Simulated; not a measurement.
# The vacancy V_Cs in CsCaF3 (Pm-3m) at charge −1, part 2 of 2

How does the lattice of CsCaF3 (Pm-3m) respond to V_Cs at charge −1, and which states lie at the filling edge? The model is a cell of 60 host atoms with 1 Cs taken out.

Plane-wave PAW DFT, PBEsol; relaxation and single points of a defect supercell at fixed charge in a uniform background.

So far: Set-up; Relaxing the atoms, PBEsol.

### Step 3. Single point

Level of this step: plane-wave PAW DFT, PBEsol; single point of a charged defect supercell on the structure relaxed with PBEsol.

The relaxed structure is kept and the sampling changed to a 2×2×2 shifted mesh. This run also reports how far each state near the gap is spread.

The sampling is now a 2×2×2 shifted mesh.

qm1.point/input.yaml

```yaml
crystal:
  checkpoint: "../qm1.relax.run"
  host: checkpoint
total_charge: -1
basis:
  ecutwfc: 420
  xc_grid: 2
hamiltonian:
  xc: pbesol
kpoints:
  mp_grid: { grid: [2, 2, 2], shift: [0.5, 0.5, 0.5] }
scf:
  occupations: { method: fermi_dirac, width: 0.01 }
  max_iter: 100
output:
  forces: true
  eigenvalues: true
  charged_corrections:
    epsilon: 2.41
    static_epsilon: 9.75
    defect_position: [0.666667, 0.666667, 0.5]
  eigenstates: { localisation: true }
  populations: true
  band_densities: [{ bands: [v1, v1] }, { bands: [c1, c1] }]
  write_density: true
  write_potential: true
  volumetric_format: npy
  elf: true
checkpoint:
  read: "../qm1.relax.run"
  write: "../qm1.point.run"
  compress: false
  write_wavefunctions: false
  write_every: 100000
```

Started as:

```console
dft run input.yaml --threads 4 --pin off --max-ram 7536MiB --backend cpu --events-out ev --progress --plain --runs-dir out
```

Numbers of over 12 decimals in the logs are rounded to 6 here.

What it wrote:

```text
[...]
crystal.checkpoint: the structure is that of <dir>, a `relax` run, at its step 5: its result, under pbesol at a charge of -1 e; 59 atoms read, 0 with a starting moment; crystal.structure_sha256 for this input is
[...]
Crystal: 59 atoms, lattice volume = 1088.937 Å³
Basis set: ecut = 420 eV, 21293 PW (Γ), exchange–correlation on 144×180×128 points (8 copies of the dense FFT grid, shifted against one another)
Bands: 295, of which v1, the nominal top of the filled ones, is band 236 counted from 1 (235 counted from 0)
Symmetry: 1 space group operations
[...]
k-points: 4 of 8 (time reversal used)
[...]
Stability of the state it starts from, as read at its close in the unpolarized treatment: not read negative (Ritz values of 1 − χ₀K, real part plus size of imaginary part, from 1.1 to 1.6, by its mixing steps under no symmetry)
[...]
iter 1 solved again at ethr=1.11e-7 eV; its pass at ethr=3.10e-3 eV (dr2=5.22e-4 eV) is discarded
[...]
SCF iter   4: F=-111883.974194 eV  HF=-111883.974194 eV  |F-HF|=1.52e-8  |Δ(HF+E_count)|=   2.26e-7  Δρ=4.64e-6  dr2=9.60e-8  ethr=2.12e-11  ⟨swp⟩=6.5  Hψ=7816  notcnv=0
SCF 1 converged in 4 iterations: F = -111883.974194 eV  dr2 = 9.60e-8
[...]
WARN: The input density's exchange-correlation potential varies sharply where the density is thin. Do not read a vacuum level from v_tot or v_xc, or from such a field of the output density. [...]
SCF converged after 4 iterations
Free energy (F): -111883.974194 eV
[...]
Internal energy: -111883.974194 eV  (E = F + TS)
E sigma→0 (E₀):  -111883.974194 eV
Fermi energy:    6.045144 eV
[...]
--- Forces (eV/Å), atoms counted from 1 ---
  atom   1  Cs     0.00022534     0.00069017    -0.00024577
  atom   2  Cs    -0.00057274    -0.00077601     0.00012166
  [... 27 atoms left out ...]
  atom  30  F     -0.00010071    -0.00042070    -0.00030571
  [... 7 atoms left out ...]
  atom  38  F      0.00008525    -0.00001650    -0.00041617
  atom  39  F      0.00023235    -0.00063768     0.00007961
  [... 1 atom left out ...]
  atom  41  F     -0.00062040    -0.00006852    -0.00041450
  atom  42  F      0.00095370    -0.00057517    -0.00179864
  [... 12 atoms left out ...]
  atom  55  F     -0.00069760     0.00007835     0.00082869
  atom  56  F      0.00041322    -0.00037634     0.00115466
  atom  57  F     -0.00010653     0.00055894     0.00055692
  atom  58  F      0.00029803    -0.00085241     0.00031761
  atom  59  F     -0.00004164     0.00051121     0.00008385
  max |Σ_I F_I| component: 3.30e-5 eV/Å
--- Charged-cell corrections in eV (Makov–Payne, q = -1.000 e, ε = 2.410 of the electrons, 9.750 with the ions) ---
[...]
E_corr1          = +0.806253  (monopole, q²α_M/2εL)
  F Makov-Payne    = n/a  (the rows are of the electrons' constant alone; dft place-levels tells what screens the charge)
[...]
--- Band table (eV) ---
[...]
[... further k-points left out ...]
--- Löwdin populations: 59 sites ---
  site symbol       q [e]
     0     Cs      8.1178
     1     Cs      8.1178
  [... 27 atoms left out ...]
    29      F      7.7728
  [... 7 atoms left out ...]
    37      F      7.7724
    38      F      7.7724
  [... 1 atom left out ...]
    40      F      7.7723
    41      F      7.7723
  [... 12 atoms left out ...]
    54      F      7.7723
    55      F      7.7723
    56      F      7.7725
    57      F      7.7725
    58      F      7.7728
  spilling = 0.008346 (of n_electrons = 472.000000)
--- Band densities, each state counted as filled ---
  window                                       electrons  max residual (eV)  cut levels
  bands: [v1, v1]                               2.000000             2.0e-9           0
  bands: [c1, c1]                               2.000000             5.2e-5           0
```

Run time: 40 s. Hardware: 4 threads of Intel Xeon 6975P-C (Granite Rapids), shared host; peak memory 5.3 GiB.

Under PBEsol at a 2×2×2 shifted mesh the largest force component on this structure is 0.00 eV/Å.

From eigenstates.tsv, first k-point; energies on the run's zero. The participation number counts the atoms that a state is spread over, of 59; bands count from 0.

```tsv
spin	band	energy (eV)	occupation	participation	largest share on	share
both	230	2.246	2.00	18.4	F38	0.09
both	231	2.259	2.00	25.8	F55	0.08
both	232	2.275	2.00	27.0	F15	0.06
both	233	2.277	2.00	26.1	F56	0.07
both	234	2.291	2.00	25.6	F41	0.08
both	235	2.300	2.00	15.6	F37	0.10
both	236	9.942	0.00	45.5	F41	0.04
both	237	10.386	0.00	47.2	F39	0.03
both	238	10.766	0.00	47.6	F37	0.03
both	239	10.857	0.00	37.7	Cs3	0.06
both	240	10.931	0.00	44.6	Cs16	0.04
```

Under PBEsol at the first k-point of a 2×2×2 shifted mesh, the highest filled state is spread over 16 of 59 atoms, and the lowest empty one, 7.64 eV above it, is spread over 45 of 59 atoms.

Valence electrons by atom (Löwdin), nearest atoms first, with the excess over far atoms of the same element, which can also hold differences between inequivalent host sites (the log counts sites from 0):

```tsv
atom	distance from the centre (Å)	electrons	excess
F59	3.30	7.773	0.004
F41	3.30	7.772	0.003
F42	3.30	7.772	0.003
F30	3.31	7.773	0.004
F38	3.31	7.772	0.003
F39	3.31	7.772	0.003
F58	3.31	7.773	0.003
F55	3.31	7.772	0.003
```

Smooth density of the highest filled band in the bc plane at fractional x = 0.667, through the centre, with atoms of Cs and Ca and F within 0.45 Å of it.

Values in units of 1e-2 Å⁻³, 13 rows by 16 columns, each cell a mean:
```
0.1 0.0 0.0 0.0 0.0 0.3 1.7 1.2 0.1 0.0 0.0 0.0 0.0 0.2 1.6 1.4
0.0 0.0 0.0 0.0 0.0 0.0 0.0 0.0 0.0 0.0 0.0 0.0 0.0 0.0 0.0 0.0
0.0 0.0 0.0 0.0 0.0 0.0 0.0 0.0 0.0 0.0 0.0 0.0 0.0 0.0 0.0 0.0
0.0 0.0 0.0 0.0 0.0 0.0 0.0 0.0 0.0 0.0 0.0 0.0 0.0 0.0 0.0 0.0
0.0 0.0 0.0 0.0 0.0 0.0 0.0 0.0 0.0 0.0 0.0 0.0 0.0 0.0 0.0 0.0
0.1 0.0 0.0 0.1 0.0 0.4 1.1 0.8 0.0 0.0 0.0 0.0 0.0 0.1 1.0 1.1
0.2 0.1 0.0 0.1 0.0 1.1 8.5 3.0 0.1 0.0 0.0 0.0 0.0 0.3 6.2 6.1
0.1 0.0 0.0 0.1 0.0 0.2 0.2 0.2 0.0 0.0 0.0 0.0 0.0 0.1 0.3 0.3
0.0 0.0 0.0 0.0 0.0 0.0 0.0 0.0 0.0 0.0 0.0 0.0 0.0 0.0 0.0 0.0
0.0 0.0 0.0 0.0 0.0 0.0 0.0 0.0 0.0 0.0 0.0 0.0 0.0 0.0 0.0 0.0
0.0 0.0 0.0 0.0 0.0 0.0 0.0 0.0 0.0 0.0 0.0 0.0 0.0 0.0 0.0 0.0
0.0 0.0 0.0 0.0 0.0 0.1 0.1 0.1 0.0 0.0 0.1 0.0 0.0 0.0 0.1 0.1
0.1 0.0 0.0 0.0 0.0 0.4 4.6 2.5 0.1 0.0 0.0 0.0 0.0 0.3 4.2 3.1
```
Columns run along b (12.7 Å), rows up along c (9.0 Å). Atoms in or near the plane, at fractional coordinates: Cs at (0.17, 0.00), Ca at (0.42, 0.25), F at (0.41, 0.00), Cs at (0.17, 0.50), Ca at (0.42, 0.75), F at (0.41, 0.50), Cs at (0.67, 0.00), Ca at (0.91, 0.25), F at (0.92, 0.00), Ca at (0.91, 0.75), F at (0.93, 0.50).

Smooth density of the lowest empty band in the bc plane at fractional x = 0.667, through the centre, with atoms of Cs and Ca and F within 0.45 Å of it.

Values in units of 1e-2 Å⁻³, 13 rows by 16 columns, each cell a mean:
```
0.1 0.1 0.3 0.2 0.1 0.1 0.4 0.1 0.2 0.1 0.4 0.3 0.1 0.1 0.3 0.1
0.2 0.1 0.1 0.1 0.2 0.2 0.1 0.1 0.2 0.2 0.2 0.2 0.3 0.2 0.0 0.1
0.2 0.2 0.2 0.2 0.2 0.2 0.2 0.1 0.3 0.4 0.5 0.5 0.4 0.2 0.2 0.1
0.2 0.2 0.2 0.2 0.2 0.1 0.3 0.2 0.4 0.6 0.7 0.6 0.5 0.3 0.3 0.1
0.2 0.1 0.1 0.1 0.2 0.1 0.0 0.2 0.6 0.7 0.8 0.8 0.7 0.5 0.1 0.1
0.2 0.1 0.3 0.2 0.1 0.1 0.3 0.2 0.6 0.8 0.8 0.8 0.7 0.4 0.3 0.1
0.1 0.1 0.3 0.3 0.1 0.1 1.4 0.5 0.5 0.8 0.8 0.8 0.7 0.3 1.5 0.3
0.2 0.1 0.2 0.1 0.1 0.1 0.1 0.2 0.6 0.8 0.8 0.8 0.7 0.4 0.1 0.1
0.2 0.2 0.1 0.1 0.2 0.1 0.1 0.2 0.5 0.7 0.7 0.7 0.6 0.4 0.1 0.1
0.2 0.2 0.2 0.2 0.2 0.1 0.3 0.2 0.3 0.5 0.6 0.6 0.5 0.2 0.4 0.1
0.2 0.2 0.1 0.1 0.2 0.2 0.1 0.1 0.3 0.4 0.4 0.4 0.3 0.2 0.1 0.1
0.2 0.1 0.1 0.1 0.1 0.2 0.0 0.1 0.2 0.1 0.2 0.1 0.2 0.2 0.0 0.1
0.1 0.1 0.3 0.3 0.1 0.1 0.7 0.2 0.1 0.1 0.4 0.4 0.1 0.1 0.6 0.3
```
Columns run along b (12.7 Å), rows up along c (9.0 Å). Atoms in or near the plane, at fractional coordinates: Cs at (0.17, 0.00), Ca at (0.42, 0.25), F at (0.41, 0.00), Cs at (0.17, 0.50), Ca at (0.42, 0.75), F at (0.41, 0.50), Cs at (0.67, 0.00), Ca at (0.91, 0.25), F at (0.92, 0.00), Ca at (0.91, 0.75), F at (0.93, 0.50).

Valence density in the bc plane at fractional x = 0.667, through the centre, with atoms of Cs and Ca and F within 0.45 Å of it. It is the smooth field of the valence electrons, not physical close to the nuclei.

Ten steps, logarithmic in the rise over the least value, from '0' (0 e/Å³) to '9' (12 e/Å³), each cell a mean:
```
112454344311258973112454344311258974
101345544210135542001345544210135542
000133432100012321000133432100012321
000011111000124442000011111000134431
100000000000257764100000000000257763
100000000001368875200000000001368875
100000000000258875100000000001368874
000001110000135653100000000000146652
000123321100012321000000000000012321
101244443200134421000000000000023432
112344444211257752000000000000136874
212453144311379963000000000000148995
212454344311369862000000000000147985
101344444211245531000000000000124553
000133432100122321000000000000012321
000011111000124442000000000000134431
100000000000257764100000000000257764
100000000001368885200000000001368875
100000000000257875100000000001368874
000001110000135653100001110000145652
000123321100012321000123321100013321
001244443100124431001244443100123432
112344444211247763102344444210147763
112453144311269974112453144311259984
```
Columns run along b (12.7 Å), rows up along c (9.0 Å). Atoms in or near the plane, at fractional coordinates: Cs at (0.17, 0.00), Ca at (0.42, 0.25), F at (0.41, 0.00), Cs at (0.17, 0.50), Ca at (0.42, 0.75), F at (0.41, 0.50), Cs at (0.67, 0.00), Ca at (0.91, 0.25), F at (0.92, 0.00), Ca at (0.91, 0.75), F at (0.93, 0.50).

From the caveats of place-levels on the PBEsol run of this state at a 2×2×2 shifted mesh, each cut to its opening words:

- charge −1: it parts from the run at its places by a charge that spreads by about 3.9 Å along one vector (1.6 Å or more is wide), by its potential at epsilon 2.41, taken [...]

### Step 4. What came out

* charge: −1
* total moment: none, the run has no spin polarisation
* energy gained in the first finished relaxation of this state as set up: 0.87 eV, from the randomly displaced start
* largest displacement from the ideal sites: 0.14 Å
* atoms nearest to the centre: F 3.30, F 3.30, F 3.30, F 3.31, F 3.31, F 3.31, F 3.31, F 3.31, F 3.31, F 3.32, F 3.32, F 3.32 Å
* highest filled state at the first k-point: spread over 16 of 59 atoms
* lowest empty state at the first k-point: 7.64 eV above it, spread over 45 of 59 atoms

**Reading.** At charge −1 the cell relaxes by 0.87 eV from its start (a figure that depends in part on that start) in its first finished relaxation; after the last one (PBEsol) atoms stand up to 0.14 Å from the ideal sites; at the first k-point the highest filled state is spread over 16 of 59 atoms and the lowest empty one lies 7.64 eV above it. place-levels (PBEsol) holds charge −1 at 0 μB, and puts (0/−1) at 0.15 eV above the valence top, with a gap of 7.10 eV. The energy fell by 0.869 eV from the randomly displaced start; against the sites as typed, F57 ends farthest off, by 0.14 Å, once the mean shift is taken out. Against a neutral run at the same places, place-levels reads the difference in charge as wide (3.91 Å where it is widest against the cell, wide from 1.56 Å); the carrier so read can be that of either run. Limits: the images are only 9.0 Å apart; PBEsol makes the gap too small and tends to spread out bound carriers; spin–orbit coupling, which can matter with heavy atoms, is left out.

[Logs are printed without paths, hosts, clocks, repeated set-up lines and the standing remarks that a program may print on its own settings, such as how far it seeks lower states.]

[Hosts, paths, dates, database ids (printed as entryN), source tags and the programs' standing remarks are cut or masked in the printed files.]

[A defect's name tells the site on which it was built; relaxed atoms can leave that site.]

[For some hosts the program warned that the k-mesh of the response run may be too coarse for force constants and the static dielectric constant; such warnings are not shown here.]
